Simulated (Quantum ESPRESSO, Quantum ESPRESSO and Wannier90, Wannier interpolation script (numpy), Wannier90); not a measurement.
# GaCo: cost and accuracy of the Hall conductivities

Cheaper and tighter settings are run for GaCo. Which results move, and what do they cost?

Calculated with Quantum ESPRESSO and Wannier90; PBE, plane waves, spinors with spin–orbit coupling; Wannier interpolation.

**1. Starting point**

Symmetry: Pm-3m, No. 221, cubic system. The conventional cell has a = 2.878 Å, b = 2.878 Å, c = 2.878 Å, α = 90.00°, β = 90.00°, γ = 90.00°. Nearest to Ga lie 8 Co at 2.49 Å. Co has 8 Ga at 2.49 Å nearest. Farther neighbours are not listed.

The cell is taken from the Crystallography Open Database. 

**2. SCF on spinors, Quantum ESPRESSO**

Without spin–orbit coupling the anomalous Hall conductivity of a collinear magnet vanishes, so the run uses two-component states. It also sets the energy scale for the windows of the Wannier step. With the coupling on, the direction of the moments lowers the symmetry and decides which components may be finite.

Starting order: parallel moments, majority spin along (0.00, 0.00, 1.00).

The input, scf.in:

```
&control
  calculation = 'scf', prefix = 'w', outdir = './tmp', pseudo_dir = './pseudo'
/
&system
  ibrav = 0, nat = 2, ntyp = 2
  ecutwfc = 72
  occupations = 'smearing', smearing = 'fd', degauss = 0.003675
  nbnd = 47
  noncolin = .true., lspinorb = .true.
  starting_magnetization(2) = 0.176, angle1(2) = 0.0000, angle2(2) = 0.0000
/
&electrons
  conv_thr = 1e-09, mixing_beta = 0.4, mixing_mode = 'plain', electron_maxstep = 100
/
CELL_PARAMETERS angstrom
 2.87800000 0.00000000 0.00000000
 0.00000000 2.87800000 0.00000000
 0.00000000 0.00000000 2.87800000
ATOMIC_SPECIES
 Ga 1.0 Ga.upf
 Co 1.0 Co.upf
ATOMIC_POSITIONS crystal
 Ga 0.50000000 0.50000000 0.50000000
 Co 0.00000000 0.00000000 0.00000000
K_POINTS automatic
 6 6 6 0 0 0
```

Run with:

```
$ OMP_NUM_THREADS=1 mpirun -n 4 pw.x -nk 4 -in scf.in > scf.out
```

Output:

```text
[excerpt: banner, timings and solver notes left out]
Program PWSCF v.7.5 starts
     bravais-lattice index     =            0
     lattice parameter (alat)  =       5.4386  a.u.
     unit-cell volume          =     160.8677 (a.u.)^3
     number of atoms/cell      =            2
     number of atomic types    =            2
     number of electrons       =        30.00
     number of Kohn-Sham states=           47
[...]
Called by *egterg:
     Called by h_psi:
                                        0.00s GPU  (     505 calls)
     General routines
     Parallel routines
=------------------------------------------------------------------------------=
   JOB DONE.
=------------------------------------------------------------------------------=
=------------------------------------------------------------------------------=
   JOB DONE.
=------------------------------------------------------------------------------=
[key lines of the parts left out:]
total magnetization       =    -0.00    -0.00     0.24 Bohr mag/cell
!    total energy              =    -458.96565858 Ry
the Fermi energy is    17.9303 ev
convergence has been achieved in  14 iterations
```

Run time: 28 s. Hardware: 4 MPI ranks of Arm Neoverse V2, shared host; 1.8 min of CPU time.

Numbers from this step:

```
Fermi energy           : 17.93 eV
magnetization          : 0, 0, 0.24 μB
absolute magnetization : 0.33 μB
```

The largest moment ends at 0.28 μB, far under the largest typed one.

**3. States on the Wannier mesh**

This interface needs every point of a uniform mesh, without symmetry, and many empty states for the outer window.

The input, nscf.in:

```
&control
  calculation = 'nscf', prefix = 'w', outdir = './tmp', pseudo_dir = './pseudo', verbosity = 'low'
/
&system
  ibrav = 0, nat = 2, ntyp = 2
  ecutwfc = 72
  occupations = 'smearing', smearing = 'fd', degauss = 0.003675
  nbnd = 72
  noncolin = .true., lspinorb = .true.
  starting_magnetization(2) = 0.176, angle1(2) = 0.0000, angle2(2) = 0.0000
  nosym = .true., noinv = .true.
/
&electrons
  conv_thr = 1e-09, mixing_beta = 0.4, mixing_mode = 'plain', electron_maxstep = 100, diago_full_acc = .true.
/
CELL_PARAMETERS angstrom
 2.87800000 0.00000000 0.00000000
 0.00000000 2.87800000 0.00000000
 0.00000000 0.00000000 2.87800000
ATOMIC_SPECIES
 Ga 1.0 Ga.upf
 Co 1.0 Co.upf
ATOMIC_POSITIONS crystal
 Ga 0.50000000 0.50000000 0.50000000
 Co 0.00000000 0.00000000 0.00000000
K_POINTS crystal
64
 0.0000000000 0.0000000000 0.0000000000 0.01562500
 0.0000000000 0.0000000000 0.2500000000 0.01562500
 0.0000000000 0.0000000000 0.5000000000 0.01562500
 ... (the rest of the uniform mesh)
```

Run with:

```
$ OMP_NUM_THREADS=1 mpirun -n 4 pw.x -nk 4 -in nscf.in > nscf.out
```

Output:

```text
[excerpt: banner, timings and solver notes left out]
[banner, memory and clock lines left out]
     bravais-lattice index     =            0
     lattice parameter (alat)  =       5.4386  a.u.
     unit-cell volume          =     160.8677 (a.u.)^3
     number of atoms/cell      =            2
     number of atomic types    =            2
     number of electrons       =        30.00
     number of Kohn-Sham states=           72
     kinetic-energy cutoff     =      72.0000  Ry
     charge density cutoff     =     288.0000  Ry
[...]
21.1008  21.1121  21.6867  21.7279  29.7908  29.7939  29.9390  29.9433
    29.9885  29.9903  37.4203  37.4303  37.5063  37.5164  37.6519  37.6708
    42.8418  42.8510  44.3051  44.3596  46.5941  46.6041  46.6268  46.6357
    47.2315  47.2368  47.4233  47.4295  51.1227  51.1453  56.3818  56.3934
    56.4474  56.4580  56.5074  56.5180  62.2818  62.2854  62.3034  62.3067
     the Fermi energy is    17.9954 ev
     (compare with:    17.9303 eV, computed in scf)
     XML data file, pseudopotentials, collected wavefunctions
                                        0.00s GPU  (     602 calls)
                                        0.00s GPU  (     602 calls)
```

The job ended after 41 s (4 MPI ranks).

**4. Overlaps, projections and spin matrices**

Overlaps between neighbouring points give spreads and the position operator; the spin matrices serve the spin current.

The input, pw2wan.in:

```
&inputpp
  outdir = './tmp', prefix = 'w', seedname = 'w'
  write_mmn = .true., write_amn = .true., write_spn = .true., spn_formatted = .true.
/
```

Run with:

```
$ OMP_NUM_THREADS=1 mpirun -n 4 pw2wannier90.x -in pw2wan.in > pw2wannier90.out
```

Output:

```text
[excerpt: banner, timings and solver notes left out]
[banner, memory and clock lines left out]
     Reading nscf_save data
     ./tmp/w.save/
     IMPORTANT: XC functional enforced from input :
     Exchange-correlation= PBE
                           (   1   4   3   4   0   0   0)
     Any further DFT definition will be discarded
     Please, verify this is what you really want
     Reading collected, re-writing distributed wavefunctions
      Spin CASE ( non-collinear )
  Wannier mode is: standalone
  -----------------
  *** Reading nnkp
  -----------------
[...]
0.500000    0.500000    0.500000  1  1  1    1.000000
[... cut ...]
  *** Compute  A projections
  Number of local k points =       64
  AMN calculated
  ---------------
  *** Compute  M
  ---------------
  Number of local k points =       64
  MMN calculated
  ------------------
  *** Compute  Spin
  ------------------
  Number of local k points =       64
  SPIN calculated
  *** Orbital terms are not computed
  *** SHC terms are not computed
  ----------------
  *** Write bands
  ----------------
  *** Plot info is not printed
  *** Parity info is not printed
  ------------
  *** Stop pp
  ------------
     Internal routines:
     Internal routines:
```

Elapsed: 10 s, on 4 MPI ranks.

**5. Wannier90**

The subspace is chosen for smoothness across the zone with the frozen states kept; with no localisation steps the functions are the projections of the trial orbitals on that subspace.

The input, w.win:

```
num_wann = 26
num_bands = 54
exclude_bands = 1-18
dis_win_max = 54.58
dis_froz_max = 19.93
dis_num_iter = 40
dis_conv_tol = 1e-7
dis_mix_ratio = 0.8
num_iter = 0
conv_tol = 1e-6
conv_window = 4
num_print_cycles = 50
guiding_centres = true
spinors = true
spn_formatted = true
write_u_matrices = true
begin projections
f=0.500000,0.500000,0.500000:s;p
f=0.000000,0.000000,0.000000:s;p;d
end projections
begin unit_cell_cart
ang
 2.87800000 0.00000000 0.00000000
 0.00000000 2.87800000 0.00000000
 0.00000000 0.00000000 2.87800000
end unit_cell_cart
begin atoms_frac
Ga 0.50000000 0.50000000 0.50000000
Co 0.00000000 0.00000000 0.00000000
end atoms_frac
mp_grid = 4 4 4
begin kpoints
 0.0000000000 0.0000000000 0.0000000000
 0.0000000000 0.0000000000 0.2500000000
 0.0000000000 0.0000000000 0.5000000000
 ... (the rest of the uniform mesh)
end kpoints
```

Run with:

```
$ OMP_NUM_THREADS=1 mpirun -n 4 wannier90.x w > wannier90.out
```

Output:

```text
[excerpt: banners, tables of k-points and intermediate centres left out]
                                    SYSTEM
                                    ------
                              Lattice Vectors (Ang)
                    a_1     2.878000   0.000000   0.000000
                    a_2     0.000000   2.878000   0.000000
                    a_3     0.000000   0.000000   2.878000
                   Unit Cell Volume:      23.83814  (Ang^3)
                        Reciprocal-Space Vectors (Ang^-1)
                    b_1     2.183178   0.000000   0.000000
[...]
 All done: wannier90 exiting
```

Wannier90's subspace iteration was stopped at its cap, which is common practice; the check of the interpolation is the first test of the model.

Read from the output:

| Property | Result |
| --- | --- |
| gauge-invariant spread | 17.51 Å² |
| diagonal spread | 1.08e-5 Å² |
| off-diagonal spread | 12.83 Å² |
| total spread | 30.34 Å² |

**6. Interpolation on dense meshes**

The Berry curvature peaks sharply where spin–orbit coupling splits states near the Fermi energy, so the sum is repeated on finer meshes, and a temperature smooths the occupation step.

A script takes Wannier90's subspace and gauge as they are, with no iterations of its own, and reads the exact spin matrices. Pairs of states closer than 0.02 eV are damped in the spin and orbital sums (the key broadening serves the optics alone). Meshes are rounded to multiples of the Wannier mesh, and the results are averaged over the point group, which imposes its zeros and equalities. Vectors are given as (σ_yz, σ_zx, σ_xy). The axis is that of the majority spin, which the programs print as a positive magnetization (up less down electrons); the magnetic moment of electrons points against their spin, so papers that count along it give the other sign.

The input, berry.in:

```
seed = w
model = wannier90
reduce_mesh = true
fermi_energy = 17.93028
temperature = 200
threads = 4
electrons = 12
moments = 0.000 -0.000 -0.014  -0.000 -0.000 0.283
meshes = 36 36 36  72 72 72  108 108 108
outer_window = 5.74 54.58
frozen_window = 5.74 19.93
broadening = 0.1
plane = -0.5 -0.0 -0.5  1 0 0  0 0 1
plane_points = 61
node_window = 0.2
node_mesh = 14
```

Run with:

```
$ python berry.py berry.in
```

Output:

```text
Wannier interpolation of Berry-phase quantities

 bands 54, functions 26, k-points 64 (4 4 4), neighbours 6
 states in the outer window: 42 to 52; frozen: 12 to 15
 subspace: Omega_I = 17.5060 A^2 [...]; least singular value of the projections 3.59e-01; [...]; share on the trial orbitals 0.9770
 total spread 30.3376 A^2
   n      centre (A)                     spread (A^2)
   1    1.4390    1.4390    1.4390     1.4057
   2    1.4390    1.4390    1.4390     1.3799
   3    1.4390    1.4390    1.4390     1.4288
   4    1.4390    1.4390    1.4390     1.4262
   5    1.4390    1.4390    1.4390     1.4288
   6    1.4390    1.4390    1.4390     1.4262
[...]
sums are averaged over 16 operations of the point group (8 with time reversal)
 Fermi level of the model for 12 electrons at 200 K: 17.9449 eV (+15 meV from the typed one)
 model ready after 7 s

 anomalous Hall conductivity at the Fermi level (S/cm)
   mesh            T = 0: yz          zx          xy    |  T: yz          zx          xy       seconds   points summed
   36   36   36          0.0         0.0        50.8  |         0.0         0.0        74.5      15.2     46656
   72   72   72          0.0         0.0       104.6  |         0.0         0.0        46.8      11.5     35200
  108  108  108          0.0         0.0        67.2  |         0.0         0.0        49.3      30.7     94080
 mesh 36 36 36: spin Hall z:xy x:yz y:zx     147.8     164.2     151.2; orbital    1094.7    1113.9    1088.8; Nernst   0.000   0.000  -0.007
 mesh 72 72 72: spin Hall z:xy x:yz y:zx     148.7     153.0     142.7; orbital    1102.3    1104.6    1092.7; Nernst   0.000   0.000  -0.127
 mesh 108 108 108: spin Hall z:xy x:yz y:zx     154.9     159.3     144.9; orbital    1101.6    1095.2    1090.8; Nernst   0.000   0.000  -0.022
 largest part removed by the averaging on the shifted mesh 36 36 36 (noise of model and mesh): ahc 2, shc 16, ohc 19

 at the Fermi level, T = 200 K: states below 12.000, density of states 1.418 /eV a cell
 anomalous Nernst conductivity yz zx xy (A/(m K)):     0.000     0.000    -0.022
 plasma energies xx yy zz (eV):    4.277    4.277    4.277
 spin moment of the model (muB):    0.000    0.000    0.204
 orbital moment about the atoms (muB):   0.0000   0.0000   0.0112
 spin Hall conductivity ((hbar/e) S/cm); rows current, columns field
   x         0.0        0.0        0.0
             0.0        0.0      159.3
             0.0     -144.9        0.0
   y         0.0        0.0     -159.3
             0.0        0.0        0.0
           144.9        0.0        0.0
   z         0.0      154.9        0.0
          -154.9        0.0        0.0
             0.0        0.0        0.0
 orbital (atom-centred) Hall conductivity ((hbar/e) S/cm); rows current, columns field
   x         0.0        0.0        0.0
             0.0        0.0     1095.2
             0.0    -1090.8        0.0
   y         0.0        0.0    -1095.2
             0.0        0.0        0.0
          1090.8        0.0        0.0
   z         0.0     1101.6        0.0
         -1101.6        0.0        0.0
             0.0        0.0        0.0
[...]
curvature map on 61 x 61 points: largest |Omega| x y z (A^2)        0.1        0.0        0.3

 touching points of neighbouring bands within 0.2 eV: 4 found (1 s; the search isn't exhaustive)
    k (fractional)              lower band  E-EF (eV)  Chern number
  -0.5000   0.5000  -0.4990        9       0.126 line or unresolved
  -0.5000  -0.5000  -0.1996       10       0.043 line or unresolved
   0.5000  -0.1884  -0.4896       10      -0.053       -1
  -0.1884   0.5000  -0.4896       10      -0.053       -1

 done after 67 s
```

Run time: 68 s. Hardware: 4 threads; peak memory 0.22 GiB.

The model could not be held against a path, so its sums are not taken as properties.

Read from the output:

```
least singular value of the projections : 0.3586
```

[end of part 1 of 2]

[Logs and program files are shortened in this print: banners, set-up blocks, solver, clock and traceback lines can be left out without a mark of their own.]

[Logs are printed without paths, hosts, clocks, repeated set-up lines and the standing remarks that a program may print on its own settings, such as how far it seeks lower states.]

[Hosts, paths, dates, database ids (printed as entryN), source tags and the programs' standing remarks are cut or masked in the printed files.]

[Where a cell is said to come from a database of computed structures, the database is the Materials Project.]

[Lattice constants of own cells that a recipe calls measured were typed without a cited source.]
